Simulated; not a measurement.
# Calculated records

```cif
data_ceo2
_symmetry_space_group_name_H-M 'Fm-3m'
_symmetry_Int_Tables_number 225
_cell_length_a 5.4642
_cell_length_b 5.4642
_cell_length_c 5.4642
_cell_angle_alpha 90.000
_cell_angle_beta 90.000
_cell_angle_gamma 90.000
_cell_volume 163.15
loop_
_atom_site_label
_atom_site_type_symbol
_atom_site_symmetry_multiplicity
_atom_site_Wyckoff_symbol
_atom_site_fract_x
_atom_site_fract_y
_atom_site_fract_z
_atom_site_occupancy
Ce1 Ce 4 a 0.00000 0.00000 0.00000 1
O1 O 8 c 0.25000 0.75000 0.75000 1
_calc_subject 'CeO2 (Fm-3m): thermal expansion from first principles'
_calc_method 'DFT PBE, scalar-relativistic, plane waves, PAW'
_calc_program 'unnamed code'
_calc_settings_of_one_run 'cutoff 487.2 eV, 12×12×12 k-mesh, fixed occupations, highest temperature 1200 K, 2×2×2 q-mesh'
_calc_cost '5 runs, 72 min in all on 4 threads of Arm Neoverse V1, shared host (the runs of this entry)'
_calc_notes 'The program’s warnings: phonon interpolation lacks quadrupole term and thermal expansion settings. The q-mesh is coarse, and the expansion can converge slowly with it. Between 298.15 and 1100 K the bulk modulus falls by 78 % and the Grüneisen parameter grows; in this range the quasi-harmonic approximation, which lacks anharmonicity at fixed volume, tends to overshoot.'
_calc_settings_of_these_figures 'PBE, 487.2 eV, k 12×12×12, q 2×2×2'
_calc_volume_expansion_coefficient_at_298_k '40.39 1e-6/K'
_calc_c_p_at_298_k '21.75 J/mol-atom/K'
_calc_entropy_at_298_k '23.25 J/mol-atom/K'
_calc_isothermal_bulk_modulus_at_298_k '157.8 GPa'
_calc_grueneisen_parameter_at_298_k '2.509'
_calc_volume_at_298_k '13.79 Å³/atom'
_calc_principal_linear_expansion_coefficients_at_298_k '13.46, 13.46, 13.46 1e-6/K'
```

[Logs are printed without paths, hosts, clocks, repeated set-up lines and the standing remarks that a program may print on its own settings, such as how far it seeks lower states.]

[Hosts, paths, dates, database ids (printed as entryN), source tags and the programs' standing remarks are cut or masked in the printed files.]

[A step with changed settings may run another functional than the one named; its input shows which.]
